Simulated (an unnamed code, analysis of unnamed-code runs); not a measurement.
# V_H (0) in a 72-atom cell of MgH2 (P4_2/mnm), part 2 of 2

Wanted: the geometry of V_H at charge 0 in MgH2 (P4_2/mnm), and the states that it brings. We take a cell of 72 host atoms with 1 H taken out.

unnamed code; plane-wave PAW DFT, PBEsol; relaxation and single points of a defect supercell.

So far: Starting point; Relaxing the atoms, PBEsol.

### 3. Single point

Level of this step: plane-wave PAW DFT, PBEsol; single point of a neutral defect supercell on the structure relaxed with PBEsol (unnamed code).

This run also reports how far each state near the gap is spread, and the spin density at the nuclei.

The input, q0_M1.point/input.yaml:

```yaml
crystal:
  checkpoint: "../q0_M1.relax_smeared.run"
  host: checkpoint
basis:
  ecutwfc: 520
  xc_grid: 2
hamiltonian:
  xc: pbesol
kpoints:
  mp_grid: { grid: [1, 1, 1] }
magnetization:
  spin_polarized: true
  initial_magnetization: 1
  spin_locking: { lock_magnetization: hard }
scf:
  occupations: { method: fermi_dirac, width: 0.01 }
  max_iter: 60
output:
  forces: true
  eigenvalues: true
  charged_corrections:
    epsilon: [4.16, 4.16, 4.21]
    static_epsilon: [11.89, 11.89, 8.5]
    defect_position: [0.402228, 0.597772, 0.5]
  eigenstates: { localisation: true }
  populations: true
  efg: {}
  band_densities: [{ bands: [v1, v1] }, { bands: [c1, c1] }]
  write_density: true
  write_potential: true
  volumetric_format: npy
checkpoint:
  read: "../q0_M1.relax_smeared.run"
  write: "../q0_M1.point.run"
  compress: false
  write_wavefunctions: false
  write_every: 100000
```

The run is started by

```sh
dft run input.yaml --threads 4 --pin off --max-ram 7536MiB --backend cpu --events-out ev --progress --plain --runs-dir out
```

Numbers of over 12 decimals in the logs are rounded to 6 here.

Output:

```text
[...]
crystal.checkpoint: the structure is that of <dir>, a `relax` run, at its step 5: its result, under pbesol at a charge of 0 e; 71 atoms read, 0 with a starting moment; crystal.structure_sha256 for this input is
[...]
Crystal: 71 atoms, lattice volume = 723.489 Å³
Basis set: ecut = 520 eV, 19501 PW (Γ), exchange–correlation on 144×144×144 points (8 copies of the dense FFT grid, shifted against one another)
Bands: 215, of which v1, the nominal top of the filled ones, is band 144 counted from 1 (143 counted from 0)
Symmetry: 1 space group operations
[...]
k-points: 1
[...]
Starting moments: Σ|m| = 1 μB on 71 of 71 sites; this step starts from the density that it was given
[...]
SCF iter   1: F=—  HF=-46635.262109 eV  |F-HF|=—  |Δ(HF+E_count)|=         —  Δρ=3.89e-7 (↑3.57e-7 ↓3.89e-7)  dr2=3.71e-9  dr2_m=6.44e-11  M=1.000 μB ∫|m|=1.053 μB  β_m=0.30  ethr=4.09e-12  ⟨swp⟩=5.0  Hψ=1049  notcnv=0
[...]
SCF iter   2: F=-46635.262109 eV  HF=-46635.262109 eV  |F-HF|=1.23e-9  |Δ(HF+E_count)|=  8.80e-10  Δρ=2.85e-7 (↑2.61e-7 ↓2.85e-7)  dr2=2.10e-9  dr2_m=3.79e-11  M=1.000 μB ∫|m|=1.053 μB  ethr=1.29e-12  ⟨swp⟩=5.0  Hψ=1394  notcnv=0
SCF 1 converged in 2 iterations: F = -46635.262109 eV  dr2 = 2.10e-9
[...]
SCF converged after 2 iterations
Magnetization: 1.0000 μB (144.0000 up, 143.0000 down)
Absolute magnetization: 1.0528 μB (∫|ρ↑−ρ↓|, with the PAW one-centre terms)
[...]
Per-site moments (μB) at R_I (Å): [(0.000906896, 0.795325), (0.000463019, 0.794420), (0.00192766, 0.797438), [... 68 left out ...]
Free energy (F): -46635.262109 eV
[...]
Internal energy: -46635.262109 eV  (E = F + TS)
E sigma→0 (E₀):  -46635.262109 eV
Fermi energy:    4.794518 (↑ 5.319516, ↓ 3.461787) eV
[...]
--- Forces (eV/Å), atoms counted from 1 ---
  atom   1  Mg     0.00045403     0.00054778     0.00060436
  atom   2  Mg     0.00024737    -0.00020336     0.00022919
  [... 22 atoms left out ...]
  atom  25  Mg     0.00202763    -0.00222132    -0.00040471
  [... 1 atom left out ...]
  atom  27  H      0.00015807     0.00054668    -0.00057692
  atom  28  H     -0.00074534    -0.00021716    -0.00043847
  [... 3 atoms left out ...]
  atom  32  H     -0.00030614     0.00067286     0.00015175
  [... 1 atom left out ...]
  atom  34  H     -0.00051488     0.00058167     0.00025072
  [... 12 atoms left out ...]
  atom  47  H      0.00124806    -0.00143134     0.00016590
  [... 13 atoms left out ...]
  atom  61  Mg    -0.00100787     0.00106175     0.00187954
  [... 2 atoms left out ...]
  atom  64  H      0.00129586     0.00036003    -0.00038440
  [... 2 atoms left out ...]
  atom  67  Mg    -0.00068702     0.00035860    -0.00168097
  [... 2 atoms left out ...]
  atom  70  H      0.00069027     0.00040808     0.00094232
  [... 1 atom left out ...]
  max |Σ_I F_I| component: 7.05e-6 eV/Å
--- PAW observables at the nuclei: V_zz in 10²¹ V/m², potentials from the cell's mean, atoms counted from 1 ---
  [... 48 lines on atoms farther from the defect left out ...]
  atom  25  Mg V_zz =    -0.827918   η = 0.4809   by run symmetry: allowed
            electrostatic potential = -1096.932071 V   contact ρ = 7762.882910 e/Å³   contact ρ_s (e/Å³): all electrons +0.717353, valence +0.716061
  [... 2 lines on atoms farther from the defect left out ...]
  atom  27  H  V_zz =    -0.543413   η = 0.6108   by run symmetry: allowed
[...]
atom  28  H  V_zz =    -0.543438   η = 0.6104   by run symmetry: allowed
[...]
atom  32  H  V_zz =    -0.543490   η = 0.6108   by run symmetry: allowed
[...]
atom  34  H  V_zz =    -0.543382   η = 0.6113   by run symmetry: allowed
[...]
atom  47  H  V_zz =    -0.516181   η = 0.3859   by run symmetry: allowed
[...]
atom  61  Mg V_zz =    +0.877136   η = 0.1659   by run symmetry: allowed
[...]
atom  64  H  V_zz =    -0.535548   η = 0.6017   by run symmetry: allowed
[...]
atom  67  Mg V_zz =    +0.876019   η = 0.1666   by run symmetry: allowed
[...]
atom  70  H  V_zz =    -0.535557   η = 0.6014   by run symmetry: allowed
[...]
--- Band table (eV) ---
[...]
--- Löwdin populations: 71 sites ---
  site symbol       q [e]    m [muB]
     0     Mg      8.5655     0.0033
     1     Mg      8.5633     0.0003
  [... 22 atoms left out ...]
    24     Mg      8.6892     0.1489
  [... 1 atom left out ...]
    26      H      1.6735     0.0114
    27      H      1.6735     0.0114
  [... 3 atoms left out ...]
    31      H      1.6735     0.0114
  [... 1 atom left out ...]
    33      H      1.6735     0.0114
  [... 12 atoms left out ...]
    46      H      1.6699     0.0387
  [... 13 atoms left out ...]
    60     Mg      8.6910     0.1372
  [... 2 atoms left out ...]
    63      H      1.6733     0.0116
  [... 2 atoms left out ...]
    66     Mg      8.6912     0.1374
  [... 2 atoms left out ...]
    69      H      1.6733     0.0116
  [... 1 atom left out ...]
  spilling = 0.007814 (of n_electrons = 287.000000)
--- Band densities, each state counted as filled ---
  window                                       electrons  max residual (eV)  cut levels
  bands: [v1, v1]                    1.000000 + 1.000000             5.4e-5           0
  bands: [c1, c1]                    1.000000 + 1.000000             7.7e-6           0
```

Wall time 11 s (4 threads of AMD EPYC 9R14 (Zen 4), shared host); peak memory 1.5 GiB; 36 s of CPU time.

States next to the filling edge at the first k-point, on the run's own zero (eigenstates.tsv). The participation number counts the atoms that a state is spread over, of 71; bands count from 0.

| spin | band | energy (eV) | occupation | participation | largest share on | share |
| --- | --- | --- | --- | --- | --- | --- |
| down | 137 | 1.560 | 1.00 | 17.6 | H57 | 0.08 |
| down | 138 | 1.562 | 1.00 | 17.9 | H12 | 0.12 |
| down | 139 | 1.564 | 1.00 | 17.5 | H11 | 0.08 |
| down | 140 | 1.565 | 1.00 | 18.5 | H29 | 0.12 |
| down | 141 | 1.566 | 1.00 | 17.2 | H10 | 0.14 |
| down | 142 | 1.567 | 1.00 | 17.5 | H6 | 0.11 |
| down | 143 | 5.341 | 0.00 | 16.6 | Mg25 | 0.13 |
| down | 144 | 6.429 | 0.00 | 58.6 | H47 | 0.02 |
| down | 145 | 6.974 | 0.00 | 52.9 | Mg7 | 0.03 |
| down | 146 | 6.992 | 0.00 | 48.7 | Mg19 | 0.04 |
| down | 147 | 7.003 | 0.00 | 37.1 | Mg26 | 0.06 |
| up | 138 | 1.545 | 1.00 | 17.6 | H39 | 0.11 |
| up | 139 | 1.549 | 1.00 | 19.4 | H29 | 0.11 |
| up | 140 | 1.552 | 1.00 | 17.2 | H10 | 0.10 |
| up | 141 | 1.553 | 1.00 | 19.7 | H65 | 0.12 |
| up | 142 | 1.559 | 1.00 | 17.5 | H6 | 0.09 |
| up | 143 | 4.248 | 1.00 | 12.0 | Mg25 | 0.16 |
| up | 144 | 6.391 | 0.00 | 59.0 | H9 | 0.02 |
| up | 145 | 6.962 | 0.00 | 54.2 | Mg2 | 0.03 |
| up | 146 | 6.980 | 0.00 | 47.2 | Mg61 | 0.05 |
| up | 147 | 6.984 | 0.00 | 49.5 | Mg19 | 0.03 |
| up | 148 | 6.986 | 0.00 | 60.1 | Mg60 | 0.04 |

Under PBEsol at the zone centre alone, the highest filled state is spin up, spread over 12 of 71 atoms, and the lowest empty one, 1.09 eV above it, is spin down, spread over 17 of 71 atoms.

Löwdin populations of the atoms near the centre, and their excess over far atoms of the same element, which can also hold differences between inequivalent host sites (the log counts sites from 0):

| atom | distance from the centre (Å) | electrons | excess |
| --- | --- | --- | --- |
| Mg25 | 1.91 | 8.689 | 0.124 |
| Mg67 | 1.96 | 8.691 | 0.126 |
| Mg61 | 1.97 | 8.691 | 0.125 |
| H47 | 2.46 | 1.670 | -0.007 |
| H32 | 2.73 | 1.673 | -0.004 |
| H27 | 2.73 | 1.673 | -0.004 |
| H34 | 2.73 | 1.673 | -0.004 |
| H28 | 2.73 | 1.673 | -0.004 |

The atoms' spheres hold 0.19 of the 1 μB, none over 0.02 μB.

Isotropic hyperfine couplings from the contact spin densities (Fermi contact term with core polarisation, no dipolar part), the largest:

| atom | isotope | distance from the centre (Å) | contact spin density (e/Å³) | A (MHz) |
| --- | --- | --- | --- | --- |
| H47 | 1H | 2.46 | 0.0515 | 34.1 |
| Mg67 | 25Mg | 1.96 | 0.785 | -31.9 |
| Mg61 | 25Mg | 1.97 | 0.783 | -31.8 |
| Mg25 | 25Mg | 1.91 | 0.717 | -29.1 |
| H28 | 1H | 2.73 | 0.0220 | 14.6 |
| H27 | 1H | 2.73 | 0.0220 | 14.5 |
| H34 | 1H | 2.73 | 0.0220 | 14.5 |
| H32 | 1H | 2.73 | 0.0220 | 14.5 |
| H63 | 1H | 4.48 | 0.0214 | 14.2 |
| H10 | 1H | 4.48 | 0.0214 | 14.2 |

Spin density in the ab plane at fractional z = 0.500, through the centre, with atoms of Mg and H within 0.45 Å of it.

Ten even steps from '_' (-0.001 e/Å³) to '@' (0.083 e/Å³), each cell a mean:
```
__________________________________________________
__________________________________________________
__________________________________________________
__________________________________________________
____________________..____________________________
____________..__..::::....________________________
________________--====--::..______________________
____________..--**####++==::..____________________
__________..::++##@@@@##++--..____________________
__________..::++##@@@@@@##==::______________....__
__________..::--++##@@%%**==..____________________
____________..::==++##**++::______________________
______________..::--==--::________________________
________________........______::..________________
____________________________..==::..______________
____________________________..::::..______________
______________________________....________________
__________________________________________________
__________________________________________________
__________________________________________________
__________________________________________________
____________________..______________________..____
__________________________________________________
__________________________________________________
```
Columns run along a (9.0 Å), rows up along b (9.0 Å). Atoms in or near the plane, at fractional coordinates: Mg at (0.25, 0.25), H at (0.40, 0.10), H at (0.10, 0.40), Mg at (0.25, 0.75), H at (0.10, 0.90), Mg at (0.75, 0.25), H at (0.90, 0.10), H at (0.60, 0.40), Mg at (0.75, 0.75), H at (0.90, 0.60), H at (0.60, 0.90).

Electrostatic potential energy in the ab plane at fractional z = 0.500, through the centre, with atoms of Mg and H within 0.45 Å of it. With pseudopotentials it is smooth inside the atoms' cores, unlike the true potential.

Values in eV, 13 rows by 16 columns, each cell a mean:
```
  4  -8   1   7   7   7   6   5   4  -9   0   7   7   7   6   5
  5 -18  -6   1   0   3   6   7   5 -17  -5   1   0   3   6   6
  7   5  -2 -29 -39  -9   4   7   7   5  -2 -31 -38  -9   4   7
  7   5  -3 -38 -48 -13   4   7   7   5  -3 -39 -46 -12   4   7
  7   6   3  -3  -5   2   6   7   7   6   3  -3  -4   0 -11   2
  5   6   6   6   6   7   6   5   5   6   6   6   6   4 -18  -1
  4   4   6   7   7   7   6   5   4   4   6   7   7   7   6   4
  4 -26  -6   5   5   6   6   6   3 -26  -6   5   5   6   6   6
  7   0   0 -10 -15  -1   5   7   7   1   0 -10 -14  -1   5   7
  7   5  -5 -44 -53 -15   3   7   7   5  -4 -44 -52 -16   3   7
  7   6   0 -18 -25  -4   3   6   7   6   0 -19 -26  -5   3   7
  6   6   5   4   4   2 -29  -3   6   6   5   4   3   1 -28  -3
  4   6   7   7   7   7   1   3   4   6   7   7   7   6   1   3
```
Columns run along a (9.0 Å; values clipped at the 3rd and 97th percentile), rows up along b (9.0 Å). Atoms in or near the plane, at fractional coordinates: Mg at (0.25, 0.25), H at (0.40, 0.10), H at (0.10, 0.40), Mg at (0.25, 0.75), H at (0.10, 0.90), Mg at (0.75, 0.25), H at (0.90, 0.10), H at (0.60, 0.40), Mg at (0.75, 0.75), H at (0.90, 0.60), H at (0.60, 0.90).

Valence density in the ab plane at fractional z = 0.500, through the centre, with atoms of Mg and H within 0.45 Å of it. It is the smooth field of the valence electrons, not physical close to the nuclei.

Values in e/Å³, 13 rows by 16 columns, each cell a mean:
```
 0  1  0  0  0  0  0  0  0  1  0  0  0  0  0  0
 0  1  1  0  0  0  0  0  0  1  1  0  0  0  0  0
 0  0  0  4  8  0  0  0  0  0  0  5  8  1  0  0
 0  0  0  7 13  1  0  0  0  0  0  7 12  1  0  0
 0  0  0  0  0  0  0  0  0  0  0  0  0  0  1  0
 0  0  0  0  0  0  0  0  0  0  0  0  0  0  1  0
 0  0  0  0  0  0  0  0  0  0  0  0  0  0  0  0
 0  1  1  0  0  0  0  0  0  1  1  0  0  0  0  0
 0  0  0  1  1  0  0  0  0  0  0  1  1  0  0  0
 0  0  0  9 17  1  0  0  0  0  0  9 16  1  0  0
 0  0  0  2  3  0  0  0  0  0  0  2  3  0  0  0
 0  0  0  0  0  0  1  1  0  0  0  0  0  0  1  1
 0  0  0  0  0  0  0  0  0  0  0  0  0  0  0  0
```
Columns run along a (9.0 Å), rows up along b (9.0 Å). Atoms in or near the plane, at fractional coordinates: Mg at (0.25, 0.25), H at (0.40, 0.10), H at (0.10, 0.40), Mg at (0.25, 0.75), H at (0.10, 0.90), Mg at (0.75, 0.25), H at (0.90, 0.10), H at (0.60, 0.40), Mg at (0.75, 0.75), H at (0.90, 0.60), H at (0.60, 0.90).

From the caveats of place-levels on the PBEsol run of this state at the zone centre alone, each cut to its opening words:

- charge 0 (1 μB): its only k-point is the zone centre, where a defect's energies can be off by tenths of an eV or more
- charge 0 (1 μB): flagged: stability check not made

### 4. Results

| Quantity | Value |
| --- | --- |
| charge | 0 |
| total moment | 1.00 μB, locked in the input |
| energy gained in the first finished relaxation of this state as set up | 0.45 eV, from the randomly displaced start |
| largest displacement from the ideal sites | 0.02 Å |
| atoms nearest to the centre | Mg 1.91, Mg 1.96, Mg 1.97, H 2.46, H 2.73, H 2.73, H 2.73, H 2.73, H 2.74, H 2.74, H 2.74, H 2.74 Å |
| highest filled state at the first k-point | spin up, spread over 12 of 71 atoms |
| lowest empty state at the first k-point | 1.09 eV above it, spin down, spread over 17 of 71 atoms |
| largest contact hyperfine coupling | 34 MHz (1H, H47) |

What this shows: At charge 0 the cell relaxes by 0.45 eV from its start (a figure that depends in part on that start) in its first finished relaxation; after the last one (PBEsol) atoms stand up to 0.02 Å from the ideal sites; at the first k-point the highest filled state is spread over 12 of 71 atoms and the lowest empty one lies 1.09 eV above it. place-levels (PBEsol) holds charge 0 at 1 μB. The energy fell by 0.446 eV from the randomly displaced start; against the sites as typed, H47 ends farthest off, by 0.02 Å, once the mean shift is taken out. Limits: sampling at the zone centre alone can move energies of charged and open-shell states by tenths of an eV or more in cells of this size; the images are only 9.0 Å apart; PBEsol makes the gap too small and tends to spread out bound carriers.

[Logs are printed without paths, hosts, clocks, repeated set-up lines and the standing remarks that a program may print on its own settings, such as how far it seeks lower states.]

[Hosts, paths, dates, database ids (printed as entryN), source tags and the programs' standing remarks are cut or masked in the printed files.]

[A defect's name tells the site on which it was built; relaxed atoms can leave that site.]

[For some hosts the program warned that the k-mesh of the response run may be too coarse for force constants and the static dielectric constant; such warnings are not shown here.]
